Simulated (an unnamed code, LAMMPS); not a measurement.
# Ga2O3 with crystalline order left by the classical run (115 atoms): a short ab initio trajectory

Aim: follow Ga2O3 with crystalline order left by the classical run (115 atoms) for a short time with forces from DFT, then look at structure and electrons in the last frame.

Program: the unnamed code. Level of theory: Kohn-Sham DFT, PBE, PAW (set soft_2), plane waves. Results are calculated unless marked as measured.

Measured values to set the calculation against. The optical band gap of a magnetron-sputtered, nitrogen-annealed Ga2O3 film, amorphous by X-ray diffraction but with some nanocrystallites and oxygen deficiency, was obtained from its UV-visible transmittance (“Ultra‐High Performance Amorphous Ga2O3 Photodetector Arrays for Solar‐Blind Imaging”, 2021, PMC8529488): optical gap 4.98 eV.

**1. The structure**

The cell holds 115 atoms: 46 Ga and 69 O. Cell: a = 10.555 Å, b = 10.555 Å, c = 10.555 Å, α = 90.0°, β = 90.0°, γ = 90.0°. 115 atoms (46 Fe, 69 O) placed at random at 4.28 g/cm³, melted at 4500 K for 20 ps at fixed volume with the Morse and Coulomb pair potential with partial charges (Pedone, Malavasi, Menziani, Cormack and Segre, J. Phys. Chem. B 110, 11780 (2006)). Quenched from 4500 K to 300 K at 10 K/ps and fixed volume, held 20 ps at zero pressure. Then Fe was replaced by Ga (the potential has no terms for the new elements, so the cell is a start for a DFT relaxation).

Limits known from the start: The quench rate of 10 K/ps is orders of magnitude faster than experiment, which tends to freeze in extra defects. The network of bonds at the start is that of the classical potential that made the cell. The Brillouin zone is sampled at Γ only, in a cell whose shortest periodic width is 11 Å.

**2. The classical run that made the cell**

A classical potential makes the cell.

This step: classical MD, Morse and Coulomb pair potential with partial charges (Pedone, Malavasi, Menziani, Cormack and Segre, J. Phys. Chem. B 110, 11780 (2006)) (LAMMPS 22 Jul 2025 - Update 4).

Input file in.lmp:

```
# melt-quench of Fe46O69
units metal
atom_style charge
boundary p p p
region box block 0 11.2559 0 11.2559 0 11.2559
create_box 2 box
mass 1 55.8450   # Fe
mass 2 15.9990   # O
create_atoms 1 random 46 24547 NULL overlap 1.5 maxtry 2000
create_atoms 2 random 69 24554 NULL overlap 1.5 maxtry 2000
pair_style hybrid/overlay pedone 5.5 coul/long 8.0
pair_coeff * * coul/long
pair_coeff 1 2 pedone 0.418981 1.620376 2.382183 2   # Fe-O
pair_coeff 2 2 pedone 0.042395 1.379316 3.618701 22   # O-O
set type 1 charge 1.8
set type 2 charge -1.2
kspace_style pppm 1.0e-4
neigh_modify delay 0 every 1 check yes
thermo_style custom step time temp pe press density
thermo_modify norm yes
timestep 0.002
thermo 100
min_style cg
minimize 1e-4 1e-4 200 2000
reset_timestep 0
velocity all create 4500 24548 mom yes dist gaussian
fix lim all nve/limit 0.05
fix lan all langevin 4500 4500 0.2 24549 zero yes
thermo 500
run 1000 post no
unfix lim
unfix lan
thermo 1666
fix md all nvt temp 4500 4500 0.2
run 10000 post no
unfix md
thermo 21000
fix md all nvt temp 4500 300 0.2
run 210000 post no
unfix md
thermo 3333
fix md all npt temp 300 300 0.2 iso 0 0 2
run 10000 post no
unfix md
write_dump all custom glass.dump id type xs ys zs modify sort id
```

Run with:

```bash
$ lmp -in in.lmp -log none -nocite
```

Numbers of over 12 decimals in the logs are rounded to 6 here.

The log of the run:

```text
LAMMPS (22 Jul 2025 - Update 4)
Created orthogonal box = (0 0 0) to (11.2559 11.2559 11.2559)
Created 46 atoms
Created 69 atoms
PPPM initialization ...
  G vector (1/distance) = 0.37947584
  grid = 12 12 12
  estimated relative force accuracy = 6.0983028e-05
   Step          Time           Temp          PotEng         Press         Density
         0   0              0             -1.8220627      715747.69      4.2766704
        69   0.138          0             -13.039821     -118937.05      4.2766704
Minimization stats:
  Stopping criterion = energy tolerance
  Energy initial, next-to-last, final =
     -1.82206269182439  -13.0385682509706  -13.0398208123547
  Force two-norm initial, final = 318.40184 1.9718152
  Iterations, force evaluations = 69 85
   Step          Time           Temp          PotEng         Press         Density
[... 7 lines left out ...]
      3332   6.664          4810.2793     -12.450496     -41944.56       4.2766704
      4998   9.996          4431.3412     -12.458073     -18702.094      4.2766704
      6664   13.328         4352.4869     -12.41123      -12276.916      4.2766704
      8330   16.66          5054.7714     -12.396416     -22248.394      4.2766704
      9996   19.992         4328.8174     -12.464061     -21848.2        4.2766704
[... 1 line left out ...]
   Step          Time           Temp          PotEng         Press         Density
[... 12 lines left out ...]
   Step          Time           Temp          PotEng         Press         Density
[... 1 line left out ...]
    223311   446.622        326.87996     -13.320506     -14108.262      5.1563605
    226644   453.288        311.49621     -13.322912     -143.49955      5.1863737
    229977   459.954        294.90024     -13.323279      1574.1271      5.1927926
    231000   462            305.43556     -13.324208     -1617.893       5.1860194
```

**3. Single point at the start**

The forces at the start show how far the geometry lies from a minimum of this functional.

Input file input.yaml:

```yaml
crystal:
  lattice:
    - [10.5553, 0.0, 0.0]
    - [0.0, 10.5553, 0.0]
    - [0.0, 0.0, 10.5553]
  atoms:
    - { symbol: Ga, position: [0.52074, 0.26244, 0.71057] }
    - { symbol: Ga, position: [0.47628, 0.63838, 0.10148] }
    - { symbol: Ga, position: [0.38574, 0.80436, 0.53906] }
    - { symbol: Ga, position: [0.72916, 0.13996, 0.54772] }
    - { symbol: Ga, position: [0.83088, 0.00459, 0.14864] }
    - { symbol: Ga, position: [0.54338, 0.65551, 0.37458] }
    - { symbol: Ga, position: [0.74952, 0.47499, 0.52425] }
    - { symbol: Ga, position: [0.64171, 0.45437, 0.93717] }
    - { symbol: Ga, position: [0.67584, 0.96956, 0.742] }
    - { symbol: Ga, position: [0.21415, 0.29798, 0.75876] }
    - { symbol: Ga, position: [0.22466, 0.25248, 0.46454] }
    - { symbol: Ga, position: [0.39674, 0.06671, 0.60087] }
    - { symbol: Ga, position: [0.93424, 0.84181, 0.93231] }
    - { symbol: Ga, position: [0.39226, 0.77901, 0.82435] }
    - { symbol: Ga, position: [0.17922, 0.22796, 0.18394] }
    - { symbol: Ga, position: [0.10404, 0.73578, 0.55232] }
    - { symbol: Ga, position: [0.03583, 0.46267, 0.6132] }
    - { symbol: Ga, position: [0.12791, 0.69049, 0.13096] }
    - { symbol: Ga, position: [0.18114, 0.9261, 0.03124] }
    - { symbol: Ga, position: [0.33066, 0.1144, 0.93381] }
    - { symbol: Ga, position: [0.2773, 0.92138, 0.31496] }
    - { symbol: Ga, position: [0.00201, 0.11285, 0.61502] }
    - { symbol: Ga, position: [0.45278, 0.09818, 0.32869] }
    - { symbol: Ga, position: [0.87338, 0.30282, 0.08542] }
    - { symbol: Ga, position: [0.46455, 0.33918, 0.12896] }
    - { symbol: Ga, position: [0.86372, 0.81183, 0.60946] }
    - { symbol: Ga, position: [0.28119, 0.4761, 0.98979] }
    - { symbol: Ga, position: [0.5184, 0.93261, 0.05764] }
    - { symbol: Ga, position: [0.69575, 0.74953, 0.89984] }
    - { symbol: Ga, position: [0.8497, 0.2738, 0.8058] }
    - { symbol: Ga, position: [0.14539, 0.6423, 0.83602] }
    - { symbol: Ga, position: [0.75255, 0.7523, 0.18828] }
    - { symbol: Ga, position: [0.0411, 0.13656, 0.94992] }
    - { symbol: Ga, position: [0.91477, 0.54689, 0.04072] }
    - { symbol: Ga, position: [0.63986, 0.17141, 0.96812] }
    - { symbol: Ga, position: [0.31225, 0.51107, 0.60874] }
    - { symbol: Ga, position: [0.51482, 0.35618, 0.43684] }
    - { symbol: Ga, position: [0.94031, 0.61334, 0.34729] }
    - { symbol: Ga, position: [0.92489, 0.31766, 0.35803] }
    - { symbol: Ga, position: [0.70106, 0.48134, 0.21619] }
    - { symbol: Ga, position: [0.27223, 0.53113, 0.31158] }
    - { symbol: Ga, position: [0.84382, 0.5693, 0.7706] }
    - { symbol: Ga, position: [0.58868, 0.65114, 0.6489] }
    - { symbol: Ga, position: [0.65228, 0.91318, 0.41958] }
    - { symbol: Ga, position: [0.68451, 0.20753, 0.25674] }
    - { symbol: Ga, position: [0.19105, 0.94332, 0.69463] }
    - { symbol: O, position: [0.21478, 0.09452, 0.06573] }
    - { symbol: O, position: [0.37116, 0.91549, 0.68961] }
    - { symbol: O, position: [0.51639, 0.5076, 0.2469] }
    - { symbol: O, position: [0.86592, 0.41136, 0.69313] }
    - { symbol: O, position: [0.8129, 0.12224, 0.71588] }
    - { symbol: O, position: [0.75591, 0.94378, 0.5594] }
    - { symbol: O, position: [0.94602, 0.74845, 0.46829] }
    - { symbol: O, position: [0.36214, 0.68473, 0.39566] }
    - { symbol: O, position: [0.82289, 0.85929, 0.79036] }
    - { symbol: O, position: [0.57467, 0.7493, 0.22142] }
    - { symbol: O, position: [0.58863, 0.79939, 0.7523] }
    - { symbol: O, position: [0.7492, 0.61463, 0.32252] }
    - { symbol: O, position: [0.01764, 0.9323, 0.6449] }
    - { symbol: O, position: [0.64664, 0.07673, 0.13697] }
    - { symbol: O, position: [0.7743, 0.8638, 0.03102] }
    - { symbol: O, position: [0.14728, 0.02508, 0.85003] }
    - { symbol: O, position: [0.87731, 0.44346, 0.19682] }
    - { symbol: O, position: [0.77893, 0.90039, 0.28822] }
    - { symbol: O, position: [0.16255, 0.57598, 0.5321] }
    - { symbol: O, position: [0.30462, 0.63034, 0.14151] }
    - { symbol: O, position: [0.4744, 0.46882, 0.99765] }
    - { symbol: O, position: [0.50776, 0.25137, 0.27855] }
    - { symbol: O, position: [0.17319, 0.85397, 0.19426] }
    - { symbol: O, position: [0.40546, 0.65725, 0.64877] }
    - { symbol: O, position: [0.85696, 0.18453, 0.23008] }
    - { symbol: O, position: [0.838, 0.42276, 0.93776] }
    - { symbol: O, position: [0.10084, 0.58397, 0.27703] }
    - { symbol: O, position: [0.67326, 0.33753, 0.10429] }
    - { symbol: O, position: [0.10025, 0.78841, 0.95901] }
    - { symbol: O, position: [0.82402, 0.16908, 0.96581] }
    - { symbol: O, position: [0.64114, 0.31074, 0.58217] }
    - { symbol: O, position: [0.41735, 0.95972, 0.19872] }
    [... 31 atom lines left out ...]
    - { symbol: O, position: [0.9974, 0.64592, 0.6977] }
    - { symbol: O, position: [0.59721, 0.01127, 0.90068] }
    - { symbol: O, position: [0.16036, 0.47766, 0.76138] }
    - { symbol: O, position: [0.08959, 0.54225, 0.01011] }
    - { symbol: O, position: [0.14475, 0.3292, 0.59016] }
    - { symbol: O, position: [0.40158, 0.38968, 0.69354] }
kpoints:
  mp_grid: { grid: [1, 1, 1] }
hamiltonian:
  xc: pbe
scf:
  occupations: { method: fixed }
output:
  forces: true
```

Run with:

```bash
$ dft run input.yaml --threads 4 --pin off --max-ram 8192MiB --backend cpu --events-out ev --progress --plain --runs-dir out
```

The log of the run:

```text
Engine: dft, aarch64-unknown-linux-gnu
Pseudopotentials: kind: paw
Pseudopotential: Ga, paw, valence charge 13, recommended cutoff 420 eV (normal), Ga.paw
Pseudopotential: O, paw, valence charge 6, recommended cutoff 420 eV (normal), O.paw
[... 5 lines on functional and potentials left out ...]
Crystal: 115 atoms, lattice volume = 1176.012 Å³
Basis set: ecut = 420 eV, 22983 PW (Γ), exchange–correlation on 144×144×144 points (8 copies of the dense FFT grid, shifted against one another)
Bands: 621, of which v1, the nominal top of the filled ones, is band 506 counted from 1 (505 counted from 0)
Symmetry: 1 space group operations
Space group: P1 (ITA 1), of the structure as read, at distance tolerance 1.1e-4 Å
k-points: 1
[... 5 lines on functional and potentials left out ...]
Initial density: superposition of atomic densities (neutral atoms: chi_scale 0, normalization atom), corrected by the library's trained network
Initial wavefunctions: pseudopotential atomic-orbital guess
Functional: x = pbe(κ = 0.804, μ = 0.219515), c = pbe(β = 0.066725)
SCF iter   1: F=—  HF=-213182.755324 eV  |F-HF|=—  |Δ(HF+E_count)|=         —  Δρ=2.99e-3  dr2=1.49e-1  ethr=1.77e-3  ⟨swp⟩=5.0  Hψ=1764  notcnv=0  defer=113
preconditioner: auto → Resta (q_TF=auto, 2.661 Å⁻¹)  ε∞=4.8  [insulator: Δε(μ)=1.371 eV  Ē_g=17.580 eV  n_scr=364 (ndim 8)  ℏωp=34.4 eV  f_vac=0.051  ε∞_Penn≈4.8]
SCF iter   2: F=—  HF=-213182.722814 eV  |F-HF|=—  |Δ(HF+E_count)|=   3.25e-2  Δρ=1.58e-3  dr2=3.02e-2  ethr=1.47e-5  ⟨swp⟩=2.0  Hψ=1182  notcnv=0  defer=113
SCF iter   3: F=—  HF=-213182.721722 eV  |F-HF|=—  |Δ(HF+E_count)|=   1.09e-3  Δρ=6.31e-4  dr2=8.78e-3  ethr=2.99e-6  ⟨swp⟩=3.0  Hψ=994  notcnv=0  defer=113
SCF iter   4: F=—  HF=-213182.720798 eV  |F-HF|=—  |Δ(HF+E_count)|=   9.24e-4  Δρ=2.16e-4  dr2=5.66e-4  ethr=8.68e-7  ⟨swp⟩=3.0  Hψ=747  notcnv=0  defer=113
SCF iter   5: F=—  HF=-213182.720840 eV  |F-HF|=—  |Δ(HF+E_count)|=   4.15e-5  Δρ=1.32e-4  dr2=2.04e-4  ethr=5.60e-8  ⟨swp⟩=2.0  Hψ=1016  notcnv=0  defer=110
SCF iter   6: F=—  HF=-213182.720856 eV  |F-HF|=—  |Δ(HF+E_count)|=   1.64e-5  Δρ=3.50e-5  dr2=2.04e-5  ethr=2.02e-8  ⟨swp⟩=2.0  Hψ=1016  notcnv=0  defer=109
SCF iter   7: F=—  HF=-213182.722586 eV  |F-HF|=—  |Δ(HF+E_count)|=   1.73e-3  Δρ=2.72e-5  dr2=9.63e-6  ethr=2.01e-9  ⟨swp⟩=2.0  Hψ=1122  notcnv=0  defer=109
SCF iter   8: F=—  HF=-213182.722587 eV  |F-HF|=—  |Δ(HF+E_count)|=   7.31e-7  Δρ=7.26e-6  dr2=9.20e-7  ethr=9.52e-10  ⟨swp⟩=2.0  Hψ=991  notcnv=0  defer=109
SCF iter   9: F=—  HF=-213182.722587 eV  |F-HF|=—  |Δ(HF+E_count)|=   5.41e-7  Δρ=5.69e-6  dr2=3.47e-7  ethr=9.10e-11  ⟨swp⟩=2.0  Hψ=1006  notcnv=0  defer=109
SCF iter  10: F=-213182.722587 eV  HF=-213182.722587 eV  |F-HF|=2.33e-8  |Δ(HF+E_count)|=   1.14e-8  Δρ=2.84e-6  dr2=8.93e-8  ethr=9.88e-12  ⟨swp⟩=2.0  Hψ=2145  notcnv=0
SCF 1 converged in 10 iterations: F = -213182.722587 eV  dr2 = 8.93e-8
  greatest PAW one-centre occupation: 0.998 electrons in one spin orbital (limit 2), on the Ga atom at site 39 (counted from 0), in its partial waves of l = 2
SCF converged after 10 iterations
Free energy (F): -213182.722587 eV
Harris-Foulkes:  -213182.722587 eV  (|F-HF|=2.33e-8)
Internal energy: -213182.722587 eV  (E = F + TS)
E sigma→0 (E₀):  -213182.722587 eV
Fermi energy:    9.212394 eV
--- Per-component energies (eV) ---
  E_band       = -761.800997
  E_kinetic    = 17506.686463
  E_local      = -108530.482301  (includes V_loc(G=0)·N_el)
  E_nonlocal   = 23258.376492
  E_hartree    = 49131.951070
  E_xc         = -8198.526584
  E_vxc        = -9096.811892  (∫ρ·V_xc dr)
  E_paw        = -102859.947752  (= ΣΔE_a)
  E_vpaw       = -22163.621157  (= ΣTr[D̂ρ^β])
  E_aug_tail   = 0.164547  (compensation charges beyond the density's cutoff)
  E_ewald      = -83490.944521
  E_smearing   = -0.000000  (= −TS)
  E_closure    = -0.000000  (closes the sum)
  Σ components = -213182.722587   (vs F -213182.722587, Δ=0.00e0)
--- Forces (eV/Å), atoms counted from 1 ---
  atom   1  Ga    -0.49871585     0.61110561     0.15132046
  atom   2  Ga     0.92505176    -0.69153480     1.06471429
  atom   3  Ga    -1.04761408    -0.73938136    -1.47576171
  atom   4  Ga     0.29356038     1.45256518     1.26577155
  atom   5  Ga    -1.02500631     0.77516172    -0.25819319
  atom   6  Ga    -0.82630768    -1.10806106    -1.88104847
  atom   7  Ga     0.16464249    -1.46271687    -0.17483612
  atom   8  Ga     0.42715232     0.32366186     1.19628239
  atom   9  Ga     0.12159636     0.54100674     0.65752511
  atom  10  Ga     0.64670468     0.68602119     0.26513468
  atom  11  Ga     1.56712716    -1.58527388    -1.79897222
  atom  12  Ga     0.39130934     0.31809889     0.64382481
  atom  13  Ga    -0.78533827     0.25204855     0.34333781
  atom  14  Ga     0.51623462     0.10797050     0.53594593
[...]
atom 114  O     -0.36200762    -0.57735150     1.00878558
  atom 115  O     -0.55797946     0.45568890     0.16059305
  max |Σ_I F_I| component: 3.50e-5 eV/Å
```

Run time: 30 s. Hardware: 4 threads of Arm Neoverse V1, shared host; peak memory 2 GiB; 1.9 min of CPU time.

Reading the cycles: dr2 is the Hartree energy of the density residual (eV), the measure of convergence; HF is the Harris–Foulkes estimate of the energy, which meets the free energy F at convergence.

The run gave:

```
free energy            : -213182.7226 eV
free energy per atom   : -1853.7628 eV/atom
SCF cycles             : 10
r.m.s. force component : 0.7182 eV/Å
longest force          : 2.872 eV/Å
Fermi energy           : 9.212 eV
```

The r.m.s. force component of 0.72 eV/Å sets the starting point.

Neighbours are counted within 2.50 Å (O-Ga).

Length of the force by element and coordination:

```csv
element,coordination,atoms,mean length of the force (eV/Å),spread,least,most
Ga,all,46,1.25,0.516,0.435,2.86
Ga,5,10,1.08,0.438,0.617,2.01
Ga,6,35,1.31,0.526,0.435,2.86
Ga,7,1,0.752,0,0.752,0.752
O,all,69,1.06,0.485,0.254,2.87
O,3,17,1.10,0.608,0.269,2.87
O,4,45,1.05,0.438,0.254,2.01
O,5,6,0.973,0.426,0.380,1.66
O,6,1,1.43,0,1.43,1.43
```

(Continued in part 2 of 3.)

[Logs are printed without paths, hosts, clocks, repeated set-up lines and the standing remarks that a program may print on its own settings, such as how far it seeks lower states.]

[Hosts, paths, dates, database ids (printed as entryN), source tags and the programs' standing remarks are cut or masked in the printed files.]
